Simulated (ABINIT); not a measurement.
# Cu2O (Cuprite): G0W0 with ABINIT, start to end, part 2 of 3

How does a plane-wave GW calculation on Cu2O (Cuprite) run from the first input to the gap?

ABINIT 10.8.3; LDA and many-body steps on it, plane waves. Known limits of the many-body steps: not at the basis limit; d shell near the gap, gap tends to lie low; coarse k mesh.

So far. Step 2 (Ground state): The gap is direct, at Γ.

The database entry behind the starting cell differs from later determinations by our own check (0.1 to 0.3 % short, probably kX units), so it need not match the best structure at ambient conditions.

**3. Bands along the symmetry lines**

Level of this step: DFT, LDA, plane waves, norm-conserving pseudopotentials (ABINIT).

Levels along a band path, at the cheap level, show where the edges lie and whether the meshes to come will hold them.

The input, run.abi:

```
acell 3*1.0 Angstrom
rprim 
  4.260000000000 0.000000000000 0.000000000000
  0.000000000000 4.260000000000 0.000000000000
  0.000000000000 0.000000000000 4.260000000000
ntypat 2
znucl 29 8
natom 6
typat 1 1 1 1 2 2
xred 
  0.250000000000 0.250000000000 0.250000000000
  0.250000000000 0.750000000000 0.750000000000
  0.750000000000 0.750000000000 0.250000000000
  0.750000000000 0.250000000000 0.750000000000
  0.000000000000 0.000000000000 0.000000000000
  0.500000000000 0.500000000000 0.500000000000
pp_dirpath "pseudos"
pseudos "Cu.upf, O.upf"
ecut 38
iscf -2
irdden 1
kptopt 0
nkpt 50
kpt 
  0.00000000 0.00000000 0.00000000
  0.00000000 0.06250000 0.00000000
  0.00000000 0.12500000 0.00000000
  0.00000000 0.18750000 0.00000000
  0.00000000 0.25000000 0.00000000
  0.00000000 0.31250000 0.00000000
  0.00000000 0.37500000 0.00000000
  0.00000000 0.43750000 0.00000000
  0.00000000 0.50000000 0.00000000
  0.06250000 0.50000000 0.00000000
  0.12500000 0.50000000 0.00000000
  0.18750000 0.50000000 0.00000000
  0.25000000 0.50000000 0.00000000
  0.31250000 0.50000000 0.00000000
  0.37500000 0.50000000 0.00000000
  0.43750000 0.50000000 0.00000000
  0.50000000 0.50000000 0.00000000
  0.43750000 0.43750000 0.00000000
  0.37500000 0.37500000 0.00000000
  0.31250000 0.31250000 0.00000000
  0.25000000 0.25000000 0.00000000
  0.18750000 0.18750000 0.00000000
  0.12500000 0.12500000 0.00000000
  0.06250000 0.06250000 0.00000000
  0.00000000 0.00000000 0.00000000
  0.06250000 0.06250000 0.06250000
  0.12500000 0.12500000 0.12500000
  0.18750000 0.18750000 0.18750000
  0.25000000 0.25000000 0.25000000
  0.31250000 0.31250000 0.31250000
  0.37500000 0.37500000 0.37500000
  0.43750000 0.43750000 0.43750000
  0.50000000 0.50000000 0.50000000
  0.43750000 0.50000000 0.43750000
  0.37500000 0.50000000 0.37500000
  0.31250000 0.50000000 0.31250000
  0.25000000 0.50000000 0.25000000
  0.18750000 0.50000000 0.18750000
  0.12500000 0.50000000 0.12500000
  0.06250000 0.50000000 0.06250000
  0.00000000 0.50000000 0.00000000
  0.50000000 0.50000000 0.50000000
  0.50000000 0.50000000 0.43750000
  0.50000000 0.50000000 0.37500000
  0.50000000 0.50000000 0.31250000
  0.50000000 0.50000000 0.25000000
  0.50000000 0.50000000 0.18750000
  0.50000000 0.50000000 0.12500000
  0.50000000 0.50000000 0.06250000
  0.50000000 0.50000000 0.00000000
istwfk *1
nband 51
nbdbuf 2
tolwfr 1e-08
nstep 40
prtwf 0
prtvol 0
indata_prefix "in"
outdata_prefix "out"
tmpdata_prefix "tmp"
```

Command:

```sh
$ OMP_NUM_THREADS=1 mpirun -n 4 abinit run.abi > log
```

Numbers of over 12 decimals in the logs are rounded to 6 here.

What it wrote:

```text
.Version 10.8.3 of ABINIT. v10.8.2 released Aug 2026.

 Symmetries : space group Pn -3 m (#224); Bravais cP (primitive cubic)
[... echo of the input left out ...]
== DATASET  1 ==================================================================
-   mpi_nproc: 4, omp_nthreads: 1 (-1 if OMP is not activated)

--- !DatasetInfo
iteration_state: {dtset: 1, }
dimensions: {natom: 6, nkpt: 50, mband: 51, nsppol: 1, nspinor: 1, nspden: 1, mpw: 5904, }
cutoff_energies: {ecut:  38.0, pawecutdg:  -1.0, }
electrons: {nelect:   8.80000000E+01, charge:   0.00000000E+00, occopt:   1.00000000E+00, tsmear:   1.00000000E-02, }

 Real(R)+Recip(G) space primitive vectors, cartesian coordinates (Bohr,Bohr^-1):
 R(1)=  8.0502333  0.0000000  0.0000000  G(1)=  0.1242200  0.0000000  0.0000000
 R(2)=  0.0000000  8.0502333  0.0000000  G(2)=  0.0000000  0.1242200  0.0000000
 R(3)=  0.0000000  0.0000000  8.0502333  G(3)=  0.0000000  0.0000000  0.1242200
 Unit cell volume ucvol=  5.2170548E+02 bohr^3
 Angles (23,13,12)=  9.00000000E+01  9.00000000E+01  9.00000000E+01 degrees

 getcut: wavevector=  0.0000  0.0000  0.0000  ngfft=  48  48  48
         ecut(hartree)=     38.000   => boxcut(ratio)=   2.14870

--- Pseudopotential description ------------------------------------------------
- Cu Generated using ONCVPSP code by D. R. Hamann
- 29.00000  19.00000  180309                  znucl, zion, pspdat
12 -1012 2 -1 1456                            pspcod,pspxc,lmax,lloc,mmax
     nproj     2     2     2
  pspatm : epsatm=   21.75811831
         --- l  ekb(1:nproj) -->
             0    4.991760   -0.405763
             1   -3.530089   -0.777937
             2   -6.934749   -2.529723
 pspatm: atomic psp has been read  and splines computed

- O Generated using ONCVPSP code by D. R. Hamann
-  8.00000   6.00000  201201                  znucl, zion, pspdat
12 -1012 2 -1 926                             pspcod,pspxc,lmax,lloc,mmax
     nproj     2     2     1
  pspatm : epsatm=    6.27558587
         --- l  ekb(1:nproj) -->
[...]
2   -1.033686
 pspatm: atomic psp has been read  and splines computed

--------------------------------------------------------------------------------

================================================================================
 prteigrs : about to open file out_EIG
 Non-SCF case, kpt    1 (  0.00000  0.00000  0.00000), residuals and eigenvalues=
  6.51E-09  2.56E-09  4.33E-09  7.87E-09  6.00E-09  9.66E-10  2.11E-09  2.99E-09
  2.18E-09  8.44E-09  1.49E-09  3.27E-09  5.10E-09  2.07E-09  3.83E-09  6.37E-09
  3.50E-09  3.86E-09  1.91E-09  4.53E-09  7.05E-09  2.77E-09  2.33E-09  2.61E-09
[...]
-3.8781E+00 -3.8781E+00 -3.8781E+00 -3.8781E+00 -2.3361E+00 -2.3356E+00
 -2.3356E+00 -2.3356E+00 -2.3256E+00 -2.3256E+00 -2.3253E+00 -2.3253E+00
 -2.3253E+00 -2.3252E+00 -2.3252E+00 -2.3252E+00 -5.2083E-01 -4.9142E-01
[...]
Non-SCF case, kpt   50 (  0.50000  0.50000  0.00000), residuals and eigenvalues=
[...]
1.4374E-01  1.4374E-01  1.5761E-01  1.5761E-01  1.6680E-01  1.6680E-01
  1.8579E-01  1.8579E-01  2.7989E-01  2.7989E-01  3.4990E-01  3.4990E-01
[...]
--- !ResultsGS
iteration_state: {dtset: 1, }
comment   : Summary of ground state results
lattice_vectors:
- [  8.0502333,   0.0000000,   0.0000000, ]
- [  0.0000000,   8.0502333,   0.0000000, ]
- [  0.0000000,   0.0000000,   8.0502333, ]
lattice_lengths: [   8.05023,    8.05023,    8.05023, ]
lattice_angles: [ 90.000,  90.000,  90.000, ] # degrees, (23, 13, 12)
lattice_volume:   5.2170548E+02
convergence: {deltae:  0.000E+00, res2:  0.000E+00, residm:  9.976E-09, diffor:  0.000E+00, }
etotal    :  -7.90766487E+02
entropy   :   0.00000000E+00
fermie    :   2.10374733E-01
cartesian_stress_tensor: null
pressure_GPa: null
xred      :
- [  2.5000E-01,   2.5000E-01,   2.5000E-01, Cu]
- [  2.5000E-01,   7.5000E-01,   7.5000E-01, Cu]
- [  7.5000E-01,   7.5000E-01,   2.5000E-01, Cu]
- [  7.5000E-01,   2.5000E-01,   7.5000E-01, Cu]
- [  0.0000E+00,   0.0000E+00,   0.0000E+00,  O]
- [  5.0000E-01,   5.0000E-01,   5.0000E-01,  O]
cartesian_forces: null
force_length_stats: {min: null, max: null, mean: null, }

 Integrated electronic density in atomic spheres:
 ------------------------------------------------
 Atom  Sphere_radius  Integrated_density
[...]
================================================================================

 ----iterations are completed or convergence reached----

 Mean square residual over all n,k,spin=   50.465E-10; max=  99.763E-10
 reduced coordinates (array xred) for    6 atoms
[...]
cartesian coordinates (angstrom) at end:
    1      1.065000     1.065000     1.065000
    2      1.065000     3.195000     3.195000
    3      3.195000     3.195000     1.065000
    4      3.195000     1.065000     3.195000
    5      0.000000     0.000000     0.000000
    6      2.130000     2.130000     2.130000
 length scales=  1.889726125908  1.889726125908  1.889726125908 bohr
              =  1.000000000000  1.000000000000  1.000000000000 angstroms
 prteigrs : about to open file out_EIG
 Eigenvalues (hartree) for nkpt=  50  k points:
 kpt#   1, nband= 51, wtk=  1.00000, kpt=  0.0000  0.0000  0.0000 (reduced coord)
[...]
kpt#   2, nband= 51, wtk=  1.00000, kpt=  0.0000  0.0625  0.0000 (reduced coord)
[...]
kpt#   3, nband= 51, wtk=  1.00000, kpt=  0.0000  0.1250  0.0000 (reduced coord)
[...]
kpt#  49, nband= 51, wtk=  1.00000, kpt=  0.5000  0.5000  0.0625 (reduced coord)
[...]
0.44552    0.44552    0.53060
 kpt#  50, nband= 51, wtk=  1.00000, kpt=  0.5000  0.5000  0.0000 (reduced coord)
[...]
0.13082    0.13082    0.14150    0.14150    0.14374    0.14374    0.15761    0.15761
   0.16680    0.16680    0.18579    0.18579    0.27989    0.27989    0.34990    0.34990
   0.45645    0.45645    0.51596

== END DATASET(S) ==============================================================
================================================================================

 -outvars: echo values of variables after computation  --------
            nband          51
             nkpt          50
          spgroup         224
 [... the other variables as echoed above ...]

 Calculation completed.
```

Elapsed: 86 s, on 4 MPI ranks of Arm Neoverse V2, shared host; peak memory 0.51 GiB; 5.7 min of CPU time.

Numbers from this step:

```yaml
gap: 0.5080 eV
k_of_the_valence_top: 0, 0, 0
k_of_the_conduction_bottom: 0, 0, 0
least_direct_gap: 0.5080 eV
```

The gap is 0.508 eV, as in the run before at this level.

Electronic bands along the path, in eV, zero at the top of the highest filled band:

| point | band 41 | band 42 | band 43 | band 44 | band 45 | band 46 | band 47 | band 48 |
| --- | --- | --- | --- | --- | --- | --- | --- | --- |
| Γ | -1.45 | 0.00 | 0.00 | 0.00 | 0.51 | 1.19 | 1.19 | 7.82 |
| halfway | -1.50 | -1.36 | -0.16 | -0.16 | 1.03 | 2.13 | 2.56 | 6.96 |
| X | -1.17 | -1.17 | -0.42 | -0.42 | 2.23 | 2.23 | 4.21 | 4.21 |
| halfway | -1.22 | -1.22 | -0.56 | -0.56 | 2.21 | 2.21 | 3.87 | 3.87 |
| M | -1.19 | -1.19 | -0.67 | -0.67 | 1.89 | 1.89 | 3.80 | 3.80 |
| halfway | -1.46 | -1.21 | -0.57 | -0.30 | 1.44 | 2.51 | 3.13 | 5.35 |
| Γ | -1.45 | 0.00 | 0.00 | 0.00 | 0.51 | 1.19 | 1.19 | 7.82 |
| halfway | -1.47 | -0.84 | -0.84 | -0.50 | 1.83 | 3.12 | 3.12 | 4.57 |
| R | -1.05 | -0.54 | -0.54 | -0.54 | 2.40 | 2.40 | 2.40 | 4.81 |
| halfway | -1.23 | -1.07 | -0.73 | -0.57 | 2.28 | 2.86 | 3.05 | 4.44 |
| X | -1.17 | -1.17 | -0.42 | -0.42 | 2.23 | 2.23 | 4.21 | 4.21 |
| jump to R | -1.05 | -0.54 | -0.54 | -0.54 | 2.40 | 2.40 | 2.40 | 4.81 |
| halfway | -0.93 | -0.93 | -0.91 | -0.58 | 1.74 | 3.25 | 3.25 | 3.45 |
| M | -1.19 | -1.19 | -0.67 | -0.67 | 1.89 | 1.89 | 3.80 | 3.80 |

**4. Empty states on the mesh, 4×4×4 mesh, 147 bands**

The sums over transitions need many empty states on a uniform mesh; this step solves for them.

The input, run.abi:

```
acell 3*1.0 Angstrom
rprim 
  4.260000000000 0.000000000000 0.000000000000
  0.000000000000 4.260000000000 0.000000000000
  0.000000000000 0.000000000000 4.260000000000
ntypat 2
znucl 29 8
natom 6
typat 1 1 1 1 2 2
xred 
  0.250000000000 0.250000000000 0.250000000000
  0.250000000000 0.750000000000 0.750000000000
  0.750000000000 0.750000000000 0.250000000000
  0.750000000000 0.250000000000 0.750000000000
  0.000000000000 0.000000000000 0.000000000000
  0.500000000000 0.500000000000 0.500000000000
pp_dirpath "pseudos"
pseudos "Cu.upf, O.upf"
ecut 38
ngkpt 4 4 4
nshiftk 1
shiftk 0 0 0
kptopt 1
chksymbreak 0
iscf -2
irdden 1
istwfk *1
nband 147
nbdbuf 12
tolwfr 1e-09
nstep 60
prtvol 0
indata_prefix "in"
outdata_prefix "out"
tmpdata_prefix "tmp"
```

What it wrote:

```text
.Version 10.8.3 of ABINIT. v10.8.2 released Aug 2026.

 Symmetries : space group Pn -3 m (#224); Bravais cP (primitive cubic)
[... echo of the input left out ...]
== DATASET  1 ==================================================================
-   mpi_nproc: 4, omp_nthreads: 1 (-1 if OMP is not activated)

--- !DatasetInfo
iteration_state: {dtset: 1, }
dimensions: {natom: 6, nkpt: 10, mband: 147, nsppol: 1, nspinor: 1, nspden: 1, mpw: 5904, }
cutoff_energies: {ecut:  38.0, pawecutdg:  -1.0, }
electrons: {nelect:   8.80000000E+01, charge:   0.00000000E+00, occopt:   1.00000000E+00, tsmear:   1.00000000E-02, }

 Real(R)+Recip(G) space primitive vectors, cartesian coordinates (Bohr,Bohr^-1):
 R(1)=  8.0502333  0.0000000  0.0000000  G(1)=  0.1242200  0.0000000  0.0000000
 R(2)=  0.0000000  8.0502333  0.0000000  G(2)=  0.0000000  0.1242200  0.0000000
 R(3)=  0.0000000  0.0000000  8.0502333  G(3)=  0.0000000  0.0000000  0.1242200
 Unit cell volume ucvol=  5.2170548E+02 bohr^3
 Angles (23,13,12)=  9.00000000E+01  9.00000000E+01  9.00000000E+01 degrees

 getcut: wavevector=  0.0000  0.0000  0.0000  ngfft=  48  48  48
         ecut(hartree)=     38.000   => boxcut(ratio)=   2.14870

--- Pseudopotential description ------------------------------------------------
- Cu Generated using ONCVPSP code by D. R. Hamann
- 29.00000  19.00000  180309                  znucl, zion, pspdat
12 -1012 2 -1 1456                            pspcod,pspxc,lmax,lloc,mmax
     nproj     2     2     2
  pspatm : epsatm=   21.75811831
         --- l  ekb(1:nproj) -->
             0    4.991760   -0.405763
             1   -3.530089   -0.777937
             2   -6.934749   -2.529723
 pspatm: atomic psp has been read  and splines computed

- O Generated using ONCVPSP code by D. R. Hamann
-  8.00000   6.00000  201201                  znucl, zion, pspdat
12 -1012 2 -1 926                             pspcod,pspxc,lmax,lloc,mmax
     nproj     2     2     1
  pspatm : epsatm=    6.27558587
         --- l  ekb(1:nproj) -->
[...]
2   -1.033686
 pspatm: atomic psp has been read  and splines computed

--------------------------------------------------------------------------------

================================================================================
 prteigrs : about to open file out_EIG
 Non-SCF case, kpt    1 (  0.00000  0.00000  0.00000), residuals and eigenvalues=
  1.72E-10  1.03E-10  2.78E-10  7.15E-10  1.31E-10  6.93E-11  1.54E-10  1.49E-10
  8.39E-11  1.11E-10  9.74E-11  1.38E-10  1.21E-10  9.06E-11  1.60E-10  1.82E-10
  9.48E-10  7.31E-11  7.39E-11  1.09E-10  1.65E-10  1.19E-10  8.03E-11  1.86E-10
[...]
-3.8781E+00 -3.8781E+00 -3.8781E+00 -3.8781E+00 -2.3361E+00 -2.3356E+00
 -2.3356E+00 -2.3356E+00 -2.3256E+00 -2.3256E+00 -2.3253E+00 -2.3253E+00
 -2.3253E+00 -2.3252E+00 -2.3252E+00 -2.3252E+00 -5.2083E-01 -4.9142E-01
[...]
2.4082E+00  2.4082E+00  2.4082E+00  2.5047E+00  2.5047E+00  2.5346E+00
  2.5346E+00  2.5346E+00  2.5893E+00  2.5894E+00  2.5943E+00  2.6015E+00
[...]
prteigrs : prtvol=0 or 1, do not print more k-points.

--- !ResultsGS
iteration_state: {dtset: 1, }
comment   : Summary of ground state results
lattice_vectors:
- [  8.0502333,   0.0000000,   0.0000000, ]
- [  0.0000000,   8.0502333,   0.0000000, ]
- [  0.0000000,   0.0000000,   8.0502333, ]
lattice_lengths: [   8.05023,    8.05023,    8.05023, ]
lattice_angles: [ 90.000,  90.000,  90.000, ] # degrees, (23, 13, 12)
lattice_volume:   5.2170548E+02
convergence: {deltae:  0.000E+00, res2:  0.000E+00, residm:  9.986E-10, diffor:  0.000E+00, }
etotal    :  -7.90766487E+02
entropy   :   0.00000000E+00
fermie    :   2.10374733E-01
cartesian_stress_tensor: null
pressure_GPa: null
xred      :
- [  2.5000E-01,   2.5000E-01,   2.5000E-01, Cu]
- [  2.5000E-01,   7.5000E-01,   7.5000E-01, Cu]
- [  7.5000E-01,   7.5000E-01,   2.5000E-01, Cu]
- [  7.5000E-01,   2.5000E-01,   7.5000E-01, Cu]
- [  0.0000E+00,   0.0000E+00,   0.0000E+00,  O]
- [  5.0000E-01,   5.0000E-01,   5.0000E-01,  O]
cartesian_forces: null
force_length_stats: {min: null, max: null, mean: null, }

 Integrated electronic density in atomic spheres:
 ------------------------------------------------
 Atom  Sphere_radius  Integrated_density
[...]
================================================================================

 ----iterations are completed or convergence reached----

 Mean square residual over all n,k,spin=   36.550E-11; max=  99.857E-11
 reduced coordinates (array xred) for    6 atoms
[...]
0.500000000000      0.500000000000      0.500000000000

 cartesian coordinates (angstrom) at end:
    1      1.065000     1.065000     1.065000
    2      1.065000     3.195000     3.195000
    3      3.195000     3.195000     1.065000
    4      3.195000     1.065000     3.195000
    5      0.000000     0.000000     0.000000
    6      2.130000     2.130000     2.130000
 length scales=  1.889726125908  1.889726125908  1.889726125908 bohr
              =  1.000000000000  1.000000000000  1.000000000000 angstroms
 prteigrs : about to open file out_EIG
 Eigenvalues (hartree) for nkpt=  10  k points:
 kpt#   1, nband=147, wtk=  0.01563, kpt=  0.0000  0.0000  0.0000 (reduced coord)
[...]
2.29238    2.32053    2.32053    2.32053    2.40815    2.40815    2.40815    2.50474
   2.50474    2.53461    2.53461    2.53461    2.58926    2.58940    2.59434    2.60146
   2.60167    2.60179    2.63073
 prteigrs : prtvol=0 or 1, do not print more k-points.

== END DATASET(S) ==============================================================
================================================================================

 -outvars: echo values of variables after computation  --------
            nband         147
             nkpt          10
          spgroup         224
 [... the other variables as echoed above ...]

 Calculation completed.
```

Elapsed: 68 s, on 4 MPI ranks; peak memory 0.45 GiB; 4.6 min of CPU time.

This step gave:

```yaml
gap: 0.5080 eV
k_of_the_valence_top: 0, 0, 0
k_of_the_conduction_bottom: 0, 0, 0
least_direct_gap: 0.5080 eV
k_points_computed: 10
lowest_point_of_the_top_converged_band_above_the_valence_top: 56.9654 eV
```

On this mesh the gap is 0.508 eV.

**5. Screening, 4×4×4 mesh, 135 bands, screening to 130.6 eV**

The RPA dielectric matrix is built and inverted for each q.

This step: RPA screening on LDA, plane waves, norm-conserving pseudopotentials.

run.abi: that of step 4 with these lines changed.

```diff
@@ -24,10 +24,11 @@
 chksymbreak 0
-iscf -2
-irdden 1
 istwfk *1
-nband 147
-nbdbuf 12
-tolwfr 1e-09
-nstep 60
-prtvol 0
+occopt 1
+irdwfk 1
+optdriver 3
+nband 135
+ecuteps 4.8
+inclvkb 2
+awtr 1
+symchi 1
 indata_prefix "in"
```

What it wrote:

```text
.Version 10.8.3 of ABINIT. v10.8.2 released Aug 2026.

 Symmetries : space group Pn -3 m (#224); Bravais cP (primitive cubic)
[... echo of the input left out ...]
== DATASET  1 ==================================================================
-   mpi_nproc: 4, omp_nthreads: 1 (-1 if OMP is not activated)

--- !DatasetInfo
iteration_state: {dtset: 1, }
dimensions: {natom: 6, nkpt: 10, mband: 135, nsppol: 1, nspinor: 1, nspden: 1, mpw: 5904, }
cutoff_energies: {ecut:  38.0, pawecutdg:  -1.0, }
electrons: {nelect:   8.80000000E+01, charge:   0.00000000E+00, occopt:   1.00000000E+00, tsmear:   1.00000000E-02, }

 SCREENING: Calculation of the susceptibility and dielectric matrices

 Based on a program developped by R.W. Godby, V. Olevano, G. Onida, and L. Reining.
 Incorporated in ABINIT by V. Olevano, G.-M. Rignanese, and M. Torrent.
.Using double precision arithmetic ; gwpc =  8

[... cell and pseudopotentials left out ...]
--------------------------------------------------------------------------------

 ==== K-mesh for the wavefunctions ====
 Number of points in the irreducible wedge :    10
[... list of points left out ...]
 Together with 48 symmetry operations and time-reversal symmetry
 yields    64 points in the full Brillouin Zone.

 ==== Q-mesh for the screening function ====
 Number of points in the irreducible wedge :    10
[... list of points left out ...]
 Together with 48 symmetry operations and time-reversal symmetry
 yields    64 points in the full Brillouin Zone.

 setmesh: FFT mesh size selected  =    30x   30x   30
          total number of points  =        27000

 vcoul_init : cutoff-mode = AUXILIARY_FUNCTION
 q-points for optical limit:   1
     1)      0.000010    0.000020    0.000030

- screening: taking advantage of time-reversal symmetry
- Maximum band index for partially occupied states nbvw = 44
- Remaining bands to be divided among processors   nbcw = 91
- Number of bands treated by each node ~22

 Number of electrons calculated from density =   88.0000; Expected =   88.0000
 average of density, n =  0.168678
 r_s =    1.1228
 omega_plasma =   39.6172 [eV]

 calculating chi0 at frequencies [eV] :
  1    0.000000E+00    0.000000E+00
  2    0.000000E+00    3.961724E+01

--------------------------------------------------------------------------------
  q-point number  1        q = ( 0.000000, 0.000000, 0.000000) [r.l.u.]
--------------------------------------------------------------------------------
[... chi0 elements left out ...]
 For q-point:  0.000010 0.000020 0.000030
  dielectric constant =  11.4024
  dielectric constant without local fields =  12.0547

  Average fulfillment of the sum rule on Im[epsilon] for q-point    1 :     30.08  [%]
[... wings left out ...]
  q-point number  2        q = ( 0.250000, 0.000000, 0.000000) [r.l.u.]
--------------------------------------------------------------------------------
[... chi0 elements left out ...]
  Average fulfillment of the sum rule on Im[epsilon] for q-point    2 :     37.60  [%]

 [... 8 further q-points ...]
```

It took 2.7 min on 4 MPI ranks; peak memory 1.8 GiB.

Numbers from this step:

- ε∞ with local fields, on this mesh, along the program's q direction: 11.40
- the same without local fields: 12.05
- plasma frequency: 39.62 eV
- plane waves in the screening matrix: 251

Local fields lower ε∞ by 5 %.

(Part 2 of 3 ends here.)

[Paths, hosts, dates, memory and timing lines, banners, echoed tables and standing remarks are left out of the program output.]

[Logs are printed without paths, hosts, clocks, repeated set-up lines and the standing remarks that a program may print on its own settings, such as how far it seeks lower states.]

[Runs of the session that timed out or met a known fault of the program may be left out.]

[Hosts, paths, dates, database ids (printed as entryN), source tags and the programs' standing remarks are cut or masked in the printed files.]

[G0W0 gaps are taken among the corrected bands and points alone; a level outside them can change the order at an edge.]

[Where the unnamed code stands beside ABINIT at settings called matched, ABINIT's density can come from a denser mesh and the files from another edition; pairs whose starting gaps differed by over 0.03 eV were left out, so agreement reads better than it is.]
